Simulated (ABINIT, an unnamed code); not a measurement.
Two runs on Ba2SrWO6 (R-3).

```
Ba Sr W O
1.0
     3.10887    1.79490    4.96825
    -3.10887    1.79490    4.96825
     0.00000   -3.58981    4.96825
Ba Sr W O
2 1 1 6
Direct
  0.74683 0.74683 0.74683
  0.25317 0.25317 0.25317
  0.00000 0.00000 0.00000
  0.50000 0.50000 0.50000
  0.78226 0.28590 0.66072
  0.71410 0.33928 0.21774
  0.28590 0.66072 0.78226
  0.66072 0.78226 0.28590
  0.33928 0.21774 0.71410
  0.21774 0.71410 0.33928
```

The cell and positions are those that the Materials Project relaxed with its own functionals (PBE, PBE+U or r2SCAN), kept fixed. Spin-orbit coupling is left out unless a run names it.

The first (ABINIT, G0W0 on PBEsol, norm-conserving files, 2×2×2 mesh, 197 bands, screening to 141.5 eV, Godby-Needs plasmon pole) moved the gap on the mesh from 2.84 eV to 4.50 eV.

What gap does the second give (ABINIT, G0W0 on PBEsol, norm-conserving files, 2×2×2 mesh, 197 bands, screening to 141.5 eV, contour deformation)?

4.47 eV, that is −0.03 eV from the first. These two treatments agree here; that need not hold for other pole counts or grids.

In the G0W0 run levels were corrected at 2 k points alone, so a gap called «on the mesh» is the least over those, and an edge elsewhere would be missed.

The 2×2×2 mesh is coarse for this cell, which bears on the long-range parts of exchange and screening.

Wall times in the study that this comes from, which may hold more runs than are used here (ABINIT, PBEsol, Ba2SrWO6, 10 atoms, cutoff 36 Ha), on shared hosts:

| run | k-mesh | bands | screening cutoff | frequencies | hardware | wall time |
| --- | --- | --- | --- | --- | --- | --- |
| SCF | 4×4×4 | – | – | – | 8 MPI ranks of AMD EPYC 9R45 (Zen 5) | 49 s |
| states at fixed density | 2×2×2 | 468 | – | – | 4 MPI ranks × 2 threads of AMD EPYC 9R45 (Zen 5) | 4.4 min |
| screening | 2×2×2 | 197 | 5.2 Ha | plasmon pole | 8 MPI ranks of AMD EPYC 9R45 (Zen 5) | 37 s |
| G0W0 self-energy | 2×2×2 | 197 | 5.2 Ha | plasmon pole | 8 MPI ranks of AMD EPYC 9R45 (Zen 5) | 18 s |
| screening | 2×2×2 | 197 | 5.2 Ha | – | 8 MPI ranks of AMD EPYC 9R45 (Zen 5) | 55 s |
| G0W0 self-energy | 2×2×2 | 197 | 5.2 Ha | contour deformation | 8 MPI ranks of AMD EPYC 9R45 (Zen 5) | 13 s |

Each time is that of one step. Some steps read the files of earlier runs, which need not all be listed here.

[Paths, hosts, dates, memory and timing lines, banners, echoed tables and standing remarks are left out of the program output.]

[Logs are printed without paths, hosts, clocks, repeated set-up lines and the standing remarks that a program may print on its own settings, such as how far it seeks lower states.]

[Runs of the session that timed out or met a known fault of the program may be left out.]

[Hosts, paths, dates, database ids (printed as entryN), source tags and the programs' standing remarks are cut or masked in the printed files.]

[G0W0 gaps are taken among the corrected bands and points alone; a level outside them can change the order at an edge.]

[Where the unnamed code stands beside ABINIT at settings called matched, ABINIT's density can come from a denser mesh and the files from another edition; pairs whose starting gaps differed by over 0.03 eV were left out, so agreement reads better than it is.]
